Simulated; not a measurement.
# Simulated XPS, UPS and emission spectra of NaNO3

What would valence photoemission of NaNO3 look like, and what sets its shape?

Calculated with an electronic-structure code; DFT, LDA, plane-wave PAW, default files, scalar-relativistic, in the first sound run; inputs show where later runs differ.

Most raw output is cut from this account.

## Step 1: The structure

Symmetry: R32, No. 155, trigonal system. Conventional cell: a = 5.007 Å, b = 5.007 Å, c = 8.581 Å, α = 90.00°, β = 90.00°, γ = 120.00°. Nearest to Na lie 6 O at 2.38 Å. Nearest to O lie 1 N at 1.26 Å and 2 Na at 2.38 Å. Nearest to N lie 3 O at 1.26 Å. Farther neighbours and most contacts between anions are not listed.

## Step 2: Self-consistent run, DOS and bands

The base run gives the projected DOS, from which the spectra are built. The DOS is taken on a denser mesh than the density.

File input.yaml:

```yaml
crystal:
  lattice:
    - [2.5034634126, 1.4453752752, 2.8604419262]
    - [-2.5034634126, 1.4453752752, 2.8604419262]
    - [0.0, -2.8907505503, 2.8604419262]
  atoms:
    - { symbol: Na, position: [0.0, 0.0, 0.0] }
    - { symbol: O, position: [0.75143174, 0.24856826, 0.5] }
    - { symbol: O, position: [0.24856826, 0.5, 0.75143174] }
    - { symbol: O, position: [0.5, 0.75143174, 0.24856826] }
    - { symbol: "N", position: [0.5, 0.5, 0.5] }
kpoints:
  mp_grid: { grid: [6, 6, 6] }
  band_path:
    path:
      - [[0.0, 0.0, 0.0], [0.5, 0.5, 0.5], [0.663116, 0.336884, 0.5]]
      - [[0.5, -0.336884, 0.336884], [0.5, 0.0, 0.0], [0.0, 0.0, 0.0], [0.418442, -0.418442, 0.0]]
      - [[0.581558, 0.0, 0.418442], [0.5, 0.0, 0.5], [0.0, 0.0, 0.0]]
    npoints: 12
scf:
  occupations: { method: fermi_dirac, width: 0.02 }
  n_extra_bands: 14
hamiltonian:
  xc: lda
  pseudopotentials: { kind: paw }
output:
  forces: true
  stress: true
  dos:
    projected: true
    de: 0.05
    e_range: [-36, 12]
    nscf_kmesh: { grid: [12, 12, 12] }
  fatbands: true
```

On the command line:

```sh
> dft run input.yaml --threads 2 --pin off --max-ram 4096MiB --backend cpu --events-out ev --progress --plain --runs-dir out
```

It took 18 s on 2 threads of Arm Neoverse V2, shared host; peak memory 0.4 GiB.

This step gave:

- free energy: -3503.4995 eV
- Fermi energy: 3.092 eV
- symmetry operations: 6
- pressure: -4.444 GPa
- gap on the k-mesh: 2.775 eV
- zero of energy: valence-band maximum
- share of occupied states in no projected shell: 0.0063 of the occupied states in the window
- gap on the path: 2.776 eV
- least direct gap on the path: 3.391 eV
- valence top on path: -0.0014 eV

The electronic bands at the labelled points (eV, zero at the valence-band maximum; v1 is the highest filled band, c1 the lowest empty one):

```tsv
point	v4	v3	v2	v1	c1	c2
Γ	-2.10	-1.71	-1.71	-0.39	3.86	5.25
halfway	-1.84	-1.82	-1.07	-0.51	3.10	6.89
T	-1.83	-1.31	-1.31	-0.62	2.77	8.73
halfway	-1.92	-1.41	-1.32	-0.51	2.89	8.84
H2	-2.11	-1.64	-1.34	-0.27	3.16	8.88
jump to H0	-2.11	-1.64	-1.34	-0.27	3.16	8.88
halfway	-2.24	-2.09	-1.41	0.00	3.62	8.00
L	-2.29	-1.98	-1.46	-0.06	3.68	7.33
halfway	-2.17	-1.90	-1.62	-0.22	3.74	6.16
Γ	-2.10	-1.71	-1.71	-0.39	3.86	5.25
halfway	-2.09	-2.04	-1.69	-0.09	3.79	6.61
S0	-2.29	-2.17	-1.21	-0.03	3.49	8.46
jump to S2	-2.29	-2.17	-1.21	-0.03	3.49	8.46
halfway	-2.30	-2.17	-1.15	-0.04	3.45	8.59
F	-2.31	-2.16	-1.13	-0.05	3.44	8.62
halfway	-2.08	-2.01	-1.36	-0.24	3.52	6.72
Γ	-2.10	-1.71	-1.71	-0.39	3.86	5.25
```

Of the projections kept (Na s, O s, O p, N s, N p, not projected), the largest for each band there; the rest of the weight can lie on other orbitals:

```tsv
point	v4	v3	v2	v1	c1	c2
Γ	O p 0.99	O p 0.98	O p 0.98	O p 0.99	O p 0.62	Na s 0.65
T	O p 0.98	O p 0.99	O p 0.99	O p 0.98	O p 0.49	not projected 0.34
H2	O p 0.96	O p 0.98	O p 0.99	O p 0.99	O p 0.56	O p 0.33
H0	O p 0.96	O p 0.98	O p 0.99	O p 0.99	O p 0.56	O p 0.33
L	O p 0.99	O p 0.99	O p 0.99	O p 0.99	O p 0.59	not projected 0.76
Γ	O p 0.99	O p 0.98	O p 0.98	O p 0.99	O p 0.62	Na s 0.65
```

The DOS has structure finer than the step of the table below, so its rows give means over 2 eV, whole bins alone (the curve runs from -26.9 to 13.4 eV). Peaks (eV: height): total -25.4: 18.2, -20.8: 47.0, -19.8: 27.8, -7.1: 16.5; O 2p -7.1: 9.08, -2.2: 12.1, -1.4: 4.56, -0.1: 7.61; O 2s -25.4: 7.11, -19.8: 15.3, -9.1: 4.51, -7.1: 4.47; N 2p -19.8: 9.31, -7.8: 2.94, -7.1: 2.62, 13.2: 1.55; Na 3s -25.4: 0.364, -7.2: 0.306, 7.3: 0.326, 9.0: 1.84.

* holds the states left over by the projection beside any projected weight of its own. DOS against E, zero at the valence-band maximum; means over each step; 7 of 8 lines; values in states/eV/cell:

```tsv
E (eV)	total	O 2p	O 2s	N 2p	Na 3s	Na 3p*	N 2s
-22	0	0	0	0	0	0	0
-20	5.00	0.116	1.16	0.703	0.00994	0	7.9e-4
-18	0	0	0	0	0	0	0
-16	0	0	0	0	0	0	0
-14	0	0	0	0	0	0	0
-12	0	0	0	0	0	0	0
-10	0.975	0.355	0.463	0.00627	0.0398	0.0123	0.0984
-8	2.84	1.42	0.513	0.834	0.0280	0.0396	0.00347
-6	0.186	0.101	0.0499	0.0306	1.0e-3	0.00303	1.1e-5
-4	0	0	0	0	0	0	0
-2	3.99	3.89	0.0132	0.00912	0.0355	0.0432	6.3e-4
0	1.01	0.998	1.9e-4	9.0e-4	0.00191	0.00467	0
2	0.0419	0.0212	1.2e-4	0.0160	0.00334	0.00125	0
4	0.958	0.551	0.00292	0.361	0.0188	0.0242	1.7e-4
6	0.222	0.0181	0.0414	0.00294	0.132	0.0160	0.0112
8	0.945	0.155	0.0703	0.0225	0.274	0.278	0.146
10	2.54	0.362	0.0807	0.131	0.322	1.43	0.214
12	1.50	0.205	0.0496	0.184	0.0339	0.965	0.0629
```

Sums over each group's atoms; a table of it gives point samples, which can step over narrow peaks. DOS of the group against E, zero at the valence-band maximum; values in states/eV:

```tsv
E (eV)	O2: O 2p	O2: O 2s	N5: N 2p	Na1: Na 3s	N5: N 2s	Na1: Na 2p
-22	0	0	0	0	0	0
-20	0.210	2.17	1.32	0.0209	1.9e-4	0
-18	0	0	0	0	0	0
-16	0	0	0	0	0	0
-14	0	0	0	0	0	0
-12	0	0	0	0	0	0
-10	0	0	0	0	0	0
-8	0.954	0.0381	1.24	0.00461	0.00218	0
-6	0	0	0	0	0	0
-4	0	0	0	0	0	0
-2	8.59	0.0169	0.0154	0.0240	0.00142	0
0	4.37	6.2e-4	0.00375	0.00441	5.9e-6	0
2	0	0	0	0	0	0
4	0	0	0	0	0	0
6	0.0152	0.0463	0.00236	0.131	0.00873	0
8	0.110	0.0587	0.0221	0.239	0.119	0
10	0.272	0.0629	0.148	0.181	0.133	0
12	0.163	0.0344	0.119	0.0314	0.0822	0
```

This run's widths, added to any smearing of the DOS itself: Gaussian 0.1 eV, Lorentzian 0.2 eV plus 0.08 an eV of depth. Table of intensity by binding energy, zero at the valence-band maximum; values in % of the maximum within 13 eV:

```tsv
binding energy (eV)	21.2 eV	40.8 eV	250 eV	1486.7 eV	9251.7 eV
-1	1.61	1.81	2.20	1.46	0.835
0	45.4	45.4	45.3	19.8	4.54
1	20.8	21.0	21.4	9.99	3.00
2	91.5	91.5	91.5	40.9	10.6
3	9.44	10.0	10.8	6.20	3.02
4	1.93	2.91	4.01	3.66	2.89
5	0.836	2.73	4.46	5.31	4.87
6	-	5.91	9.98	13.4	13.1
7	-	38.8	64.9	91.4	91.6
8	-	24.4	31.2	35.2	32.2
9	-	13.4	37.6	68.6	73.4
10	-	4.68	13.3	23.1	24.3
11	-	1.78	5.18	7.73	7.57
12	-	1.14	3.84	5.06	4.57
13	-	0.941	3.77	4.57	3.85
14	-	0.923	4.31	4.98	4.00
15	-	1.05	5.49	6.19	4.85
16	-	1.36	7.70	8.65	6.72
17	-	2.07	12.1	13.8	10.8
18	-	3.83	22.3	26.4	21.4
19	-	9.37	52.1	65.8	56.3
20	-	18.8	117	131	100
21	-	18.2	146	120	60.5
22	-	7.56	59.7	50.6	27.1
23	-	3.75	27.2	26.8	17.8
24	-	3.10	19.5	25.2	21.5
25	-	4.26	23.2	39.0	38.7
26	-	3.43	18.3	31.8	32.1
```

Maxima picked by a test of local sharpness, so broad peaks and shoulders can be missing; peaks within 0.45 eV of a curve's cut are left out. Valence peaks, by row:

```tsv
photon energy (eV)	binding energy (eV)	height (% of the maximum within 13 eV)	main shell	its share (%)
21.2	2.122	100	O 2p	99.72
21.2	1.422	50.37	O 2p	99.7
21.2	0.07244	57.93	O 2p	99.88
40.8	20.57	20.15	Na 2p	66.93
40.8	9.122	13.75	O 2p	66.35
40.8	7.172	43.63	O 2p	69.38
40.8	2.122	100	O 2p	99.51
40.8	1.422	50.5	O 2p	99.38
40.8	0.07244	57.91	O 2p	99.69
250	25.27	23.96	O 2s	40.64
250	20.72	155.3	Na 2p	86.88
250	9.172	40.21	O 2s	63.98
250	7.172	71.46	O 2s	48.54
250	2.122	100	O 2p	98.09
250	1.422	50.68	O 2p	97.61
250	0.07244	57.6	O 2p	98.79
1487	25.32	41.66	O 2s	56.4
1487	20.52	134.9	Na 2p	61.35
1487	9.172	74.42	O 2s	83.13
1487	7.122	100	O 2s	84.06
1487	2.122	44.9	O 2p	91.89
1487	1.422	22.9	O 2p	90.88
1487	0.07244	24.98	O 2p	95.84
9252	25.37	42.03	O 2s	63.88
9252	19.87	102	O 2s	86.77
9252	9.172	79.9	O 2s	88.47
9252	7.122	100	O 2s	96.05
9252	2.172	12.02	O 2p	64.75
9252	0.07244	5.584	O 2p	81.95
```

The intensity has structure finer than the step of the table below, so its rows give means over 1 eV, whole bins alone (the curve runs from -26.9 to 1.40 eV). Peaks (eV: height): O K -7.2: 30.1, -2.1: 99.2, -0.1: 55.8; O K, E along x -7.1: 40.1, -2.1: 90.7, -0.1: 81.8; O K, E along y -7.1: 40.1, -2.1: 90.7, -0.1: 81.8; O K, E along z -7.8: 24.9, -2.1: 116, -1.4: 119; N K -19.8: 53.2, -7.7: 99.6.

Shapes are the site's partial DOS without matrix elements, which overweights lines from ligand s bands. The intensity by emission energy less the core level's binding energy, zero at the valence-band maximum; means over each step; 7 of 8 lines; values in % of the unpolarised maximum:

```tsv
emission energy less the core level's binding energy (eV)	O K	O K, E along x	O K, E along y	O K, E along z	N K	N K, E along x	N K, E along y
-26	1.19	1.77	1.77	0.0329	1.11	1.60	1.60
-25	1.38	2.05	2.05	0.0374	1.56	2.27	2.27
-24	0.713	1.05	1.05	0.0422	2.36	3.46	3.46
-23	0.418	0.600	0.600	0.0518	4.00	5.90	5.90
-22	0.401	0.564	0.564	0.0757	8.17	12.1	12.1
-21	0.664	0.935	0.935	0.122	21.0	31.4	31.4
-20	1.22	1.77	1.77	0.108	47.0	70.4	70.4
-19	0.823	1.19	1.19	0.0860	30.2	45.1	45.1
-18	0.376	0.520	0.520	0.0858	10.6	15.7	15.7
-17	0.253	0.331	0.331	0.0963	4.97	7.19	7.19
-16	0.224	0.280	0.280	0.114	2.94	4.09	4.09
-15	0.236	0.284	0.284	0.140	2.07	2.68	2.68
-14	0.279	0.329	0.329	0.179	1.68	1.95	1.95
-13	0.367	0.430	0.430	0.241	1.58	1.56	1.56
-12	0.549	0.649	0.649	0.349	1.76	1.40	1.40
-11	1.02	1.25	1.25	0.569	2.41	1.45	1.45
-10	3.33	4.39	4.39	1.20	4.54	1.92	1.92
-9	7.95	10.0	10.0	3.82	13.8	3.72	3.72
-8	13.7	11.3	11.3	18.5	73.1	16.7	16.7
-7	22.4	29.2	29.2	9.02	63.9	52.1	52.1
-6	4.44	5.59	5.59	2.14	11.1	8.82	8.82
-5	1.92	2.12	2.12	1.53	3.63	2.50	2.50
-4	2.37	2.32	2.32	2.47	1.90	1.27	1.27
-3	14.7	14.7	14.7	14.8	1.43	1.07	1.07
-2	72.7	61.8	61.8	94.3	1.93	1.35	1.35
-1	26.9	11.4	11.4	57.8	1.04	0.567	0.567
0	27.3	39.1	39.1	3.67	0.657	0.391	0.391
```

Sums over each group's atoms; left-over states aren't shared out by site. Site centres, by row:

```tsv
group	element	shell	occupied states	centre of occupied part (eV)	centre up to the window's top (eV)
Na1	Na	3s	0.2692	-9.875	5.886
Na1	Na	2p	5.98	-20.78	-20.78
O2	O	2s	5.187	-15.94	-13.36
O2	O	2p	14.11	-4.089	-2.025
N5	N	2s	1.021	-22.11	-7.513
N5	N	2p	3.168	-12.98	-5.168
```

Window up to 13.4 eV. Shell moments, by row:

```tsv
element	shell	occupied states an atom	centre of occupied part (eV)	rms width of occupied part (eV)	centre up to the window's top (eV)	rms width up to the window's top (eV)
Na	3s	0.2692	-9.875	7.633	5.886	7.28
Na	2p	5.98	-20.78	0.199	-20.78	0.199
Na	3p*	0.2054	-4.979	3.043	10.26	3.288
O	2s	1.729	-15.94	6.784	-13.36	10.07
O	2p	4.704	-4.089	4.845	-2.025	6.498
N	2s	1.021	-22.11	6.502	-7.513	16.47
N	2p	3.168	-12.98	6.158	-5.168	11.7
```

The spectra weight each projected shell by its atomic cross section (Dirac–Hartree–Slater) and angular factor, for unpolarised light with the analyser at 54.7° from the beam. Broadening, on top of any smearing of the DOS itself: a Gaussian of 0.1 eV and a Lorentzian of 0.2 eV plus 0.08 times the binding energy (full widths), Fermi edge at 300 K. Curves are cut 10 eV under the photon energy, above any shell that the free atom's threshold puts out of reach, or at the lower edge of the window: 6 eV at 21.2 eV, 26.9 eV at 40.8 eV, 26.9 eV at 250 eV, 26.9 eV at 1486.7 eV and 26.9 eV at 9251.7 eV. A star in tables and legends marks shells that hold the states left over by the projection (0.6 % of the filled ones), a stand-in for orbitals that the files don't project on. Dipole terms alone, which is rough above 3 keV; no background, satellites or final-state effects.

Share of each shell in the spectrum's area (%), by photon energy:

```tsv
shell	21.2 eV	40.8 eV	250 eV	1486.7 eV	9251.7 eV
Na 2p	0.0	12.9	45.7	28.8	9.8
O 2s	0.0	6.1	23.4	53.6	78.7
O 2p	99.7	67.1	24.7	9.9	2.4
N 2s	0.0	1.5	3.3	6.4	8.3
N 2p	0.2	12.3	2.8	1.0	0.2
```

Cross sections used, in Mb an electron:

```tsv
shell	21.2 eV	40.8 eV	250 eV	1486.7 eV	9251.7 eV
Na 2p	-	0.74	0.10	4.4e-4	5.2e-7
O 2s	-	0.40	0.059	9.4e-4	4.8e-6
O 2p	2.7	1.6	0.023	6.3e-5	5.3e-8
N 2s	-	0.52	0.044	5.8e-4	2.6e-6
N 2p	3.1	1.3	0.011	2.8e-5	2.1e-8
```

At this level the gap is 2.78 eV on the path.

## Step 3: With r²SCAN

This step: DFT, r2SCAN, plane-wave PAW, default files, scalar-relativistic.

The run is repeated with r²SCAN on the same cell, to see how much the levels hang on the functional.

Changes to input.yaml since step 2:

```diff
@@ -23,3 +23,3 @@
 hamiltonian:
-  xc: lda
+  xc: r2scan
   pseudopotentials: { kind: paw }
```

Wall time 32 s (2 threads); peak memory 0.52 GiB; 64 s of CPU time.

Numbers from this step:

| Item | Value |
| --- | --- |
| free energy | -3576.2849 eV |
| Fermi energy | 3.205 eV |
| pressure | -1.094 GPa |
| gap on the k-mesh | 3.436 eV |
| share of occupied states in no projected shell | 0.0059 of the occupied states in the window |
| gap on the path | 3.438 eV |
| least direct gap on the path | 4.012 eV |
| valence top on path | -0.0013 eV |

Electronic bands along the path, in eV, zero at the valence-band maximum; v1 is the highest filled band, c1 the lowest empty one:

```tsv
point	v4	v3	v2	v1	c1
Γ	-1.97	-1.63	-1.63	-0.37	4.44
halfway	-1.76	-1.74	-0.95	-0.48	3.75
T	-1.75	-1.19	-1.19	-0.57	3.44
halfway	-1.83	-1.28	-1.20	-0.47	3.54
H2	-2.01	-1.50	-1.22	-0.25	3.79
jump to H0	-2.01	-1.50	-1.22	-0.25	3.79
halfway	-2.15	-1.96	-1.28	0.00	4.22
L	-2.15	-1.91	-1.33	-0.06	4.28
halfway	-2.06	-1.81	-1.50	-0.21	4.34
Γ	-1.97	-1.63	-1.63	-0.37	4.44
halfway	-2.00	-1.91	-1.56	-0.09	4.38
S0	-2.20	-2.03	-1.08	-0.03	4.11
jump to S2	-2.20	-2.03	-1.08	-0.03	4.11
halfway	-2.19	-2.04	-1.03	-0.04	4.07
F	-2.17	-2.04	-1.01	-0.05	4.05
halfway	-1.99	-1.93	-1.23	-0.23	4.13
Γ	-1.97	-1.63	-1.63	-0.37	4.44
```

Of the projections kept (Na s, O s, O p, N s, N p, not projected), the largest for each band there; the rest of the weight can lie on other orbitals:

```tsv
point	v4	v3	v2	v1	c1
Γ	O p 0.99	O p 0.99	O p 0.99	O p 0.99	O p 0.60
T	O p 0.98	O p 0.99	O p 0.99	O p 0.98	O p 0.49
H2	O p 0.97	O p 0.98	O p 0.99	O p 0.99	O p 0.55
H0	O p 0.97	O p 0.98	O p 0.99	O p 0.99	O p 0.55
L	O p 0.99	O p 0.99	O p 0.99	O p 0.99	O p 0.58
Γ	O p 0.99	O p 0.99	O p 0.99	O p 0.99	O p 0.60
```

Maxima picked by a test of local sharpness, so broad peaks and shoulders can be missing; peaks within 0.45 eV of a curve's cut are left out. Valence peaks, by row:

```tsv
photon energy (eV)	binding energy (eV)	height (% of the maximum within 13 eV)	main shell	its share (%)
21.2	2.042	100	O 2p	99.76
21.2	0.1416	44.32	O 2p	99.88
150	26.64	22.03	O 2s	44.23
150	21.34	184.1	Na 2p	84.84
150	9.892	34.95	O 2s	59.38
150	7.342	71.3	O 2p	52.41
150	2.042	100	O 2p	98.92
150	0.1416	44.3	O 2p	99.14
400	26.64	47.02	O 2s	53.48
400	21.29	267.5	Na 2p	75.09
400	9.892	70.97	O 2s	75.46
400	7.342	100	O 2s	62.08
400	2.042	82.73	O 2p	97.25
400	0.1416	36.4	O 2p	98.14
1487	26.64	58.6	O 2s	60.64
1487	21.04	184.3	O 2s	59.46
1487	9.892	89.7	O 2s	84.39
1487	7.342	100	O 2s	87.73
1487	2.042	27.97	O 2p	89.58
1487	0.1416	11.83	O 2p	94
9252	26.64	60.75	O 2s	64.94
9252	20.84	142.4	O 2s	91.66
9252	9.892	95.84	O 2s	87.69
9252	7.342	100	O 2s	97.4
9252	2.092	7.04	O 2p	51.61
```

Spectra as before, but with a recipe of its own (widths, and in some runs the light), which changes peak heights and what is resolved: Gaussian 0.45 eV, Lorentzian 0.2 eV plus 0.05 times the binding energy, linear light, analyser at 30°, Fermi edge at 300 K; some photon energies differ too.

Side by side:

```tsv
quantity	this run	base run	difference
gap on the path (eV)	3.4376	2.7759	0.662
least direct gap on the path (eV)	4.0117	3.3914	0.620
gap on the k-mesh (eV)	3.4363	2.7745	0.662
```

One result that differs is the gap on the k-mesh, 3.44 eV against 2.77 eV.

At this level the gap is 3.44 eV on the path.

## Step 4: With PBEsol

This step: DFT, PBEsol, plane-wave PAW, default files, scalar-relativistic.

The run is repeated with PBEsol on the same cell, to see how much the levels hang on the functional.

Changes to input.yaml since step 3:

```diff
@@ -23,3 +23,3 @@
 hamiltonian:
-  xc: r2scan
+  xc: pbesol
   pseudopotentials: { kind: paw }
```

Run time: 19 s. Hardware: 2 threads; peak memory 0.41 GiB; 36 s of CPU time.

Numbers from this step:

- free energy: -3534.3533 eV
- Fermi energy: 3.437 eV
- pressure: 0.01370 GPa
- gap on the k-mesh: 2.881 eV
- share of occupied states in no projected shell: 0.0061 of the occupied states in the window
- gap on the path: 2.883 eV
- least direct gap on the path: 3.477 eV

Electronic bands along the path, in eV, zero at the valence-band maximum; v1 is the highest filled band, c1 the lowest empty one:

```tsv
point	v4	v3	v2	v1	c1	c2
Γ	-2.07	-1.69	-1.69	-0.38	3.93	5.48
halfway	-1.82	-1.80	-1.06	-0.49	3.21	7.09
T	-1.81	-1.30	-1.30	-0.60	2.88	8.84
halfway	-1.89	-1.39	-1.31	-0.49	2.99	8.94
H2	-2.08	-1.61	-1.32	-0.26	3.25	8.98
jump to H0	-2.08	-1.61	-1.32	-0.26	3.25	8.98
halfway	-2.21	-2.06	-1.39	0.00	3.69	8.21
L	-2.25	-1.96	-1.44	-0.06	3.75	7.59
halfway	-2.14	-1.87	-1.59	-0.22	3.82	6.40
Γ	-2.07	-1.69	-1.69	-0.38	3.93	5.48
halfway	-2.06	-2.01	-1.66	-0.09	3.87	6.86
S0	-2.25	-2.13	-1.19	-0.03	3.57	8.62
jump to S2	-2.25	-2.13	-1.19	-0.03	3.57	8.62
halfway	-2.27	-2.13	-1.14	-0.04	3.53	8.71
F	-2.27	-2.13	-1.12	-0.05	3.52	8.74
halfway	-2.05	-1.99	-1.34	-0.23	3.60	6.95
Γ	-2.07	-1.69	-1.69	-0.38	3.93	5.48
```

Of the projections kept (Na s, O s, O p, N s, N p, not projected), the largest for each band there; the rest of the weight can lie on other orbitals:

```tsv
point	v4	v3	v2	v1	c1	c2
Γ	O p 0.99	O p 0.99	O p 0.99	O p 0.99	O p 0.61	Na s 0.65
T	O p 0.98	O p 0.99	O p 0.99	O p 0.98	O p 0.49	N s 0.35
H2	O p 0.97	O p 0.98	O p 0.99	O p 0.99	O p 0.56	O p 0.36
H0	O p 0.97	O p 0.98	O p 0.99	O p 0.99	O p 0.56	O p 0.36
L	O p 0.99	O p 0.99	O p 0.99	O p 0.99	O p 0.59	not projected 0.73
Γ	O p 0.99	O p 0.99	O p 0.99	O p 0.99	O p 0.61	Na s 0.65
```

The two runs compared:

```tsv
quantity	this run	base run	difference
gap on the path (eV)	2.8826	2.7759	0.107
least direct gap on the path (eV)	3.4772	3.3914	0.0858
gap on the k-mesh (eV)	2.8812	2.7745	0.107
```

The two runs differ clearly in the gap on the k-mesh: 2.88 eV against 2.77 eV.

At this level the gap is 2.88 eV on the path.

(Part 1 of 2 ends here.)

[Logs are printed without paths, hosts, clocks, repeated set-up lines and the standing remarks that a program may print on its own settings, such as how far it seeks lower states.]

[Hosts, paths, dates, database ids (printed as entryN), source tags and the programs' standing remarks are cut or masked in the printed files.]

[Maps of the electrostatic potential energy from the program leave out the sawtooth potential of an applied field or a dipole correction, so their vacuum need not be flat; work functions include it.]

[Peak lists hold at most the 14 tallest peaks of each spectrum; further lines can be left out.]
